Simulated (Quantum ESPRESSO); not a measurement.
# CaSe (Fm-3m): a volume series of phonon spectra, part 2 of 8

Which modes of CaSe drive its thermal expansion?

Experimental results on record:
- heat capacity C_P per formula unit 48.1 J/mol/K near room temperature (given in “High-Throughput Prediction of Finite-Temperature Properties using the Quasi-Harmonic Approximation”, 2016, arXiv:1603.06924)

Quantum ESPRESSO 7.5; DFT LDA, scalar-relativistic, plane waves, GBRV ultrasoft pseudopotentials.

So far. Step 2 (Probe on a coarse mesh): The start is under -3.1 GPa at this level and looks like an insulator or semiconductor on this mesh.

The database entry behind the starting cell differs from later determinations by our own check (0.1 to 0.3 % short, probably kX units), so it need not match the best structure at ambient conditions.

## Step 3: Finding the static equilibrium

The vibrations must be taken about the equilibrium of this functional, not about the starting cell, so the structure is relaxed.

relax.in reads:

```
 &control
    calculation='vc-relax',
    prefix='x',
    outdir='./tmp',
    pseudo_dir='./pseudo',
    tprnfor=.true.,
    tstress=.true.,
    forc_conv_thr=2.0d-05,
    etot_conv_thr=1.0d-07,
    nstep=40,
 /
 &system
    ibrav=0,
    nat=2,
    ntyp=2,
    ecutwfc=30.0,
    ecutrho=180.0,
    occupations='fixed',
    nbnd=10,
 /
 &electrons
    conv_thr=1.0d-11,
    mixing_beta=0.7,
    electron_maxstep=100,
 /
 &ions
 /
 &cell
    press_conv_thr=0.1,
 /
ATOMIC_SPECIES
 Ca     40.0780  Ca.upf
 Se     78.9710  Se.upf
CELL_PARAMETERS angstrom
     0.000000000    2.956000000    2.956000000
     2.956000000    0.000000000    2.956000000
     2.956000000    2.956000000    0.000000000
ATOMIC_POSITIONS crystal
 Ca     0.000000000   0.000000000   0.000000000
 Se     0.500000000   0.500000000   0.500000000
K_POINTS automatic
 8 8 8 0 0 0
```

Run with:

```bash
$ OMP_NUM_THREADS=1 mpirun -n 8 pw.x -nk 8 -in relax.in > relax.out
```

Log:

```text
[banner, memory and clock lines left out]
Program PWSCF v.7.5

     Message from routine setup:
     using ibrav=0 with symmetry is DISCOURAGED, use correct ibrav instead

     G-vector sticks info

     bravais-lattice index     =            0
     lattice parameter (alat)  =       7.8998  a.u.
     unit-cell volume          =     348.6100 (a.u.)^3
     number of atoms/cell      =            2
     number of atomic types    =            2
     number of electrons       =        16.00
     number of Kohn-Sham states=           10
     kinetic-energy cutoff     =      30.0000  Ry
     charge density cutoff     =     180.0000  Ry
     scf convergence threshold =      1.0E-11
     mixing beta               =       0.7000
     number of iterations used =            8  plain     mixing
     energy convergence thresh.=      1.0E-07
     force convergence thresh. =      2.0E-05
     press convergence thresh. =      1.0E-01
     Exchange-correlation= SLA  PZ   NOGX NOGC
                           (   1   1   0   0   0   0   0)
     nstep                     =           40

     celldm(1)=   7.899840  celldm(2)=   0.000000  celldm(3)=   0.000000
     celldm(4)=   0.000000  celldm(5)=   0.000000  celldm(6)=   0.000000

     crystal axes: (cart. coord. in units of alat)
               a(1) = (   0.000000   0.707107   0.707107 )
               a(2) = (   0.707107   0.000000   0.707107 )
               a(3) = (   0.707107   0.707107   0.000000 )

     reciprocal axes: (cart. coord. in units 2 pi/alat)
               b(1) = ( -0.707107  0.707107  0.707107 )
               b(2) = (  0.707107 -0.707107  0.707107 )
               b(3) = (  0.707107  0.707107 -0.707107 )

     PseudoPot. # 1 for Ca read from file:
     ./pseudo/Ca.upf
     Pseudo is Ultrasoft + core correction, Zval = 10.0
     Using radial grid of  845 points,  6 beta functions with:
                l(1) =   0
                l(2) =   0
                l(3) =   1
                l(4) =   1
                l(5) =   2
                l(6) =   2
     Q(r) pseudized with  8 coefficients,  rinner =    1.500   1.500   1.500
                                                       1.500   1.500

     PseudoPot. # 2 for Se read from file:
     ./pseudo/Se.upf
     Pseudo is Ultrasoft + core correction, Zval =  6.0
     Using radial grid of  877 points,  6 beta functions with:
                l(1) =   0
                l(2) =   0
                l(3) =   1
                l(4) =   1
                l(5) =   2
                l(6) =   2
     Q(r) pseudized with  8 coefficients,  rinner =    1.300   1.300   1.300
                                                       1.300   1.300

     atomic species   valence    mass     pseudopotential
     Ca               10.00    40.07800     Ca( 1.00)
     Se                6.00    78.97100     Se( 1.00)

     48 Sym. Ops., with inversion, found

   Cartesian axes

     site n.     atom                  positions (alat units)
         1        Ca     tau(   1) = (   0.0000000   0.0000000   0.0000000  )
         2        Se     tau(   2) = (   0.7071068   0.7071068   0.7071068  )

     number of k points=    29
                       cart. coord. in units 2pi/alat
        k(    1) = (   0.0000000   0.0000000   0.0000000), wk =   0.0039062
        k(    2) = (   0.0883883   0.0883883  -0.0883883), wk =   0.0312500
        k(    3) = (   0.1767767   0.1767767  -0.1767767), wk =   0.0312500
        k(    4) = (   0.2651650   0.2651650  -0.2651650), wk =   0.0312500
        k(    5) = (  -0.3535534  -0.3535534   0.3535534), wk =   0.0156250
        k(    6) = (   0.1767767   0.0000000   0.0000000), wk =   0.0234375
        k(    7) = (   0.2651650   0.0883883  -0.0883883), wk =   0.0937500
        k(    8) = (   0.3535534   0.1767767  -0.1767767), wk =   0.0937500
        k(    9) = (  -0.2651650  -0.4419417   0.4419417), wk =   0.0937500
        k(   10) = (  -0.1767767  -0.3535534   0.3535534), wk =   0.0937500
        k(   11) = (  -0.0883883  -0.2651650   0.2651650), wk =   0.0937500
        k(   12) = (   0.0000000  -0.1767767   0.1767767), wk =   0.0468750
        k(   13) = (   0.3535534   0.0000000   0.0000000), wk =   0.0234375
        k(   14) = (   0.4419417   0.0883883  -0.0883883), wk =   0.0937500
        k(   15) = (  -0.1767767  -0.5303301   0.5303301), wk =   0.0937500
        k(   16) = (  -0.0883883  -0.4419417   0.4419417), wk =   0.0937500
[...]
Dense  grid:    14211 G-vectors     FFT dimensions: (  36,  36,  36)

     Smooth grid:     7799 G-vectors     FFT dimensions: (  27,  27,  27)

     Initial potential from superposition of free atoms

     starting charge      15.9952, renormalised to      16.0000
     Starting wfcs are   14 randomized atomic wfcs

     per-process dynamical memory:    23.0 Mb

     Self-consistent Calculation

     iteration #  1     ecut=    30.00 Ry     beta= 0.70
     Davidson diagonalization with overlap
     ethr =  1.00E-02,  avg # of iterations =  2.1

     Threshold (ethr) on eigenvalues was too large:
     Diagonalizing with lowered threshold

     Davidson diagonalization with overlap
     ethr =  2.98E-04,  avg # of iterations =  2.2

     total energy              =    -118.39163819 Ry
     estimated scf accuracy    <       0.04340639 Ry

     iteration #  2     ecut=    30.00 Ry     beta= 0.70
     Davidson diagonalization with overlap
     ethr =  2.71E-04,  avg # of iterations =  2.6

     total energy              =    -118.40128295 Ry
     estimated scf accuracy    <       0.01100659 Ry

     iteration #  3     ecut=    30.00 Ry     beta= 0.70
     Davidson diagonalization with overlap
     ethr =  6.88E-05,  avg # of iterations =  2.8

     total energy              =    -118.40374513 Ry
     estimated scf accuracy    <       0.00025341 Ry

     iteration #  4     ecut=    30.00 Ry     beta= 0.70
     Davidson diagonalization with overlap
     ethr =  1.58E-06,  avg # of iterations =  8.0

     total energy              =    -118.40380030 Ry
     estimated scf accuracy    <       0.00006394 Ry

     iteration #  5     ecut=    30.00 Ry     beta= 0.70
     Davidson diagonalization with overlap
     ethr =  4.00E-07,  avg # of iterations =  3.9

     total energy              =    -118.40382050 Ry
     estimated scf accuracy    <       0.00000034 Ry

     iteration #  6     ecut=    30.00 Ry     beta= 0.70
     Davidson diagonalization with overlap
     ethr =  2.12E-09,  avg # of iterations =  5.8

     total energy              =    -118.40382124 Ry
     estimated scf accuracy    <       0.00000034 Ry

     iteration #  7     ecut=    30.00 Ry     beta= 0.70
[...]
l(3) =   1
                l(4) =   1
                l(5) =   2
                l(6) =   2
     Q(r) pseudized with  8 coefficients,  rinner =    1.500   1.500   1.500
[...]
PseudoPot. # 2 for Se read from file:
     ./pseudo/Se.upf
     Pseudo is Ultrasoft + core correction, Zval =  6.0
     Using radial grid of  877 points,  6 beta functions with:
                l(1) =   0
                l(2) =   0
                l(3) =   1
                l(4) =   1
                l(5) =   2
                l(6) =   2
     Q(r) pseudized with  8 coefficients,  rinner =    1.300   1.300   1.300
[...]
atomic species   valence    mass     pseudopotential
     Ca               10.00    40.07800     Ca( 1.00)
     Se                6.00    78.97100     Se( 1.00)

     48 Sym. Ops., with inversion, found

   Cartesian axes

     site n.     atom                  positions (alat units)
         1        Ca     tau(   1) = (  -0.0000000   0.0000000  -0.0000000  )
         2        Se     tau(   2) = (   0.6927015   0.6927015   0.6927015  )

     number of k points=    29
                       cart. coord. in units 2pi/alat
[...]
k(   22) = (   0.3609058   0.1804529   0.0000000), wk =   0.0937500
        k(   23) = (  -0.2706794  -0.4511323   0.6315852), wk =   0.1875000
        k(   24) = (  -0.1804529  -0.3609058   0.5413587), wk =   0.0937500
        k(   25) = (  -0.1804529  -0.5413587   0.7218116), wk =   0.0937500
        k(   26) = (  -0.0902265  -0.4511323   0.6315852), wk =   0.1875000
        k(   27) = (   0.0000000  -0.3609058   0.5413587), wk =   0.0937500
        k(   28) = (  -0.7218116   0.1804529  -0.0000000), wk =   0.0468750
        k(   29) = (  -0.7218116   0.3609058  -0.0000000), wk =   0.0234375

     Dense  grid:    13371 G-vectors     FFT dimensions: (  36,  36,  36)

     Smooth grid:     7391 G-vectors     FFT dimensions: (  27,  27,  27)

     Initial potential from superposition of free atoms

     starting charge      15.9952, renormalised to      16.0000
     Starting wfcs are   14 randomized atomic wfcs

     per-process dynamical memory:    26.7 Mb

     Self-consistent Calculation

[...]
total energy              =    -118.40608650 Ry
[...]
iteration #  4     ecut=    30.00 Ry     beta= 0.70
     Davidson diagonalization with overlap
     ethr =  1.74E-06,  avg # of iterations =  2.4

     total energy              =    -118.40610909 Ry
     estimated scf accuracy    <       0.00001618 Ry

     iteration #  5     ecut=    30.00 Ry     beta= 0.70
     Davidson diagonalization with overlap
     ethr =  1.01E-07,  avg # of iterations =  2.8

     total energy              =    -118.40611254 Ry
     estimated scf accuracy    <       0.00000015 Ry

     iteration #  6     ecut=    30.00 Ry     beta= 0.70
     Davidson diagonalization with overlap
     ethr =  9.55E-10,  avg # of iterations =  5.6

     total energy              =    -118.40611277 Ry
     estimated scf accuracy    <       0.00000002 Ry

     iteration #  7     ecut=    30.00 Ry     beta= 0.70
     Davidson diagonalization with overlap
     ethr =  1.27E-10,  avg # of iterations =  3.2

     total energy              =    -118.40611278 Ry
     estimated scf accuracy    <          9.4E-10 Ry

     iteration #  8     ecut=    30.00 Ry     beta= 0.70
     Davidson diagonalization with overlap
     ethr =  5.88E-12,  avg # of iterations =  4.7

     total energy              =    -118.40611278 Ry
     estimated scf accuracy    <          2.4E-10 Ry

     iteration #  9     ecut=    30.00 Ry     beta= 0.70
     Davidson diagonalization with overlap
     ethr =  1.49E-12,  avg # of iterations =  2.3

     total energy              =    -118.40611278 Ry
     estimated scf accuracy    <          8.5E-12 Ry

     iteration # 10     ecut=    30.00 Ry     beta= 0.70
     Davidson diagonalization with overlap
     ethr =  1.00E-13,  avg # of iterations =  4.0

     total energy              =    -118.40611278 Ry
     estimated scf accuracy    <          3.7E-13 Ry

     iteration # 11     ecut=    30.00 Ry     beta= 0.70
     Davidson diagonalization with overlap
     ethr =  1.00E-13,  avg # of iterations =  1.1

     End of self-consistent calculation

          k = 0.0000 0.0000 0.0000 (   941 PWs)   bands (ev):

[...]
k = 0.0902 0.0902-0.0902 (   914 PWs)   bands (ev):

[...]
k = 0.1805 0.1805-0.1805 (   911 PWs)   bands (ev):

[...]
k = 0.2707 0.2707-0.2707 (   911 PWs)   bands (ev):

[...]
k = 0.1805 0.0000-0.0000 (   909 PWs)   bands (ev):

[...]
k = 0.2707 0.0902-0.0902 (   912 PWs)   bands (ev):

[...]
k = 0.3609 0.1805-0.1805 (   908 PWs)   bands (ev):

[...]
k = 0.3609 0.0000-0.0000 (   902 PWs)   bands (ev):

[...]
k = 0.4511 0.0902-0.0902 (   906 PWs)   bands (ev):

[...]
k =-0.0000-0.3609 0.3609 (   907 PWs)   bands (ev):

[...]
k = 0.5414-0.0000 0.0000 (   910 PWs)   bands (ev):

[...]
k =-0.0902-0.6316 0.6316 (   913 PWs)   bands (ev):

[...]
k =-0.0000-0.5414 0.5414 (   902 PWs)   bands (ev):

[...]
k =-0.7218-0.0000 0.0000 (   934 PWs)   bands (ev):

[...]
k = 0.3609 0.1805 0.0000 (   908 PWs)   bands (ev):

   -32.7337 -14.0800 -14.0193 -14.0001  -5.1279   3.9046   5.3706   5.4156
     9.6664  11.1349

          k =-0.2707-0.4511 0.6316 (   904 PWs)   bands (ev):

   -32.7308 -14.1084 -14.0312 -14.0067  -4.9365   3.5014   4.8480   5.1508
    10.1878  11.6701

          k =-0.1805-0.3609 0.5414 (   920 PWs)   bands (ev):

   -32.7296 -14.1208 -14.0337 -14.0112  -4.8544   3.3482   4.6396   5.0523
    10.8403  11.1278

          k =-0.1805-0.5414 0.7218 (   903 PWs)   bands (ev):

   -32.7296 -14.0954 -14.0368 -14.0239  -4.9749   3.7103   5.0557   5.1462
     9.2027  11.5394

          k =-0.0902-0.4511 0.6316 (   911 PWs)   bands (ev):

   -32.7284 -14.0918 -14.0563 -14.0276  -4.8954   3.8550   4.4415   4.9832
     9.9459  11.5471

          k = 0.0000-0.3609 0.5414 (   906 PWs)   bands (ev):

   -32.7289 -14.0935 -14.0601 -14.0181  -4.8786   3.7357   4.4073   4.9789
    10.8658  10.9194

          k =-0.7218 0.1805-0.0000 (   916 PWs)   bands (ev):

   -32.7279 -14.0932 -14.0441 -14.0393  -4.9470   3.8676   4.9549   4.9761
     9.0372  11.5963

          k =-0.7218 0.3609-0.0000 (   892 PWs)   bands (ev):

   -32.7279 -14.0686 -14.0686 -14.0446  -4.8874   4.2851   4.2851   4.5860
    10.7471  10.7471

     highest occupied, lowest unoccupied level (ev):     6.4410    8.1468

!    total energy              =    -118.40611278 Ry
     estimated scf accuracy    <          3.3E-14 Ry

     The total energy is the sum of the following terms:
     one-electron contribution =     -27.07860994 Ry
     hartree contribution      =      18.79835370 Ry
     xc contribution           =     -41.20431810 Ry
     ewald contribution        =     -68.92153844 Ry

     convergence has been achieved in  11 iterations

     Forces acting on atoms (cartesian axes, Ry/au):

     atom    1 type  1   force =     0.00000000    0.00000000   -0.00000000
     atom    2 type  2   force =    -0.00000000   -0.00000000    0.00000000

     Total force =     0.000000     Total SCF correction =     0.000000

     Computing stress (Cartesian axis) and pressure

          total   stress  (Ry/bohr**3)                   (kbar)     P=        0.06
   0.00000040   0.00000000  -0.00000000            0.06        0.00       -0.00
   0.00000000   0.00000040  -0.00000000            0.00        0.06       -0.00
  -0.00000000  -0.00000000   0.00000040           -0.00       -0.00        0.06

     XML data file, charge density, pseudopotentials, collected wavefunctions
```

Run time: 15 s. Hardware: 8 MPI ranks of Arm Neoverse N1, shared host.

The steps of the relaxation:

```tsv
step	energy less that of the first step (eV)	largest force (eV/Å)	volume (Å³)
1	0.0000	0.0000	51.66
2	-0.0141	0.0000	50.84
3	-0.0276	0.0000	49.63
4	-0.0315	0.0000	48.48
5	-0.0316	0.0000	48.57
6	-0.0316	0.0000	48.57
7	-0.0312	0.0000	48.57
```

```tsv
conventional cell, symmetrised	before	after	change
a (Å)	5.912	5.792	-2.0 %
b (Å)	5.912	5.792	-2.0 %
c (Å)	5.912	5.792	-2.0 %
volume (Å³/atom)	25.83	24.28	-6.0 %
```

Final coordinates:

```xyz
2
Lattice="0.0000 2.8958 2.8958 2.8958 0.0000 2.8958 2.8958 2.8958 0.0000" Properties=species:S:1:pos:R:3 pbc="T T T"
Ca    0.0000    0.0000    0.0000
Se    2.8958    2.8958    2.8958
```

Numbers from this step:

| Quantity | Value |
| --- | --- |
| volume per atom | 24.28 Å³ |
| pressure | 0.006000 GPa |
| gap on the k-mesh | 1.706 eV |

After the last step pw.x solved the final cell once more on a basis chosen for it, which moves the energy without moving the atoms.

[end of part 2 of 8]

[Logs are printed without paths, hosts, clocks, repeated set-up lines and the standing remarks that a program may print on its own settings, such as how far it seeks lower states.]

[Hosts, paths, dates, database ids (printed as entryN), source tags and the programs' standing remarks are cut or masked in the printed files.]

[A step with changed settings may run another functional than the one named; its input shows which.]

[Of the runs on displaced cells, only some may be shown.]
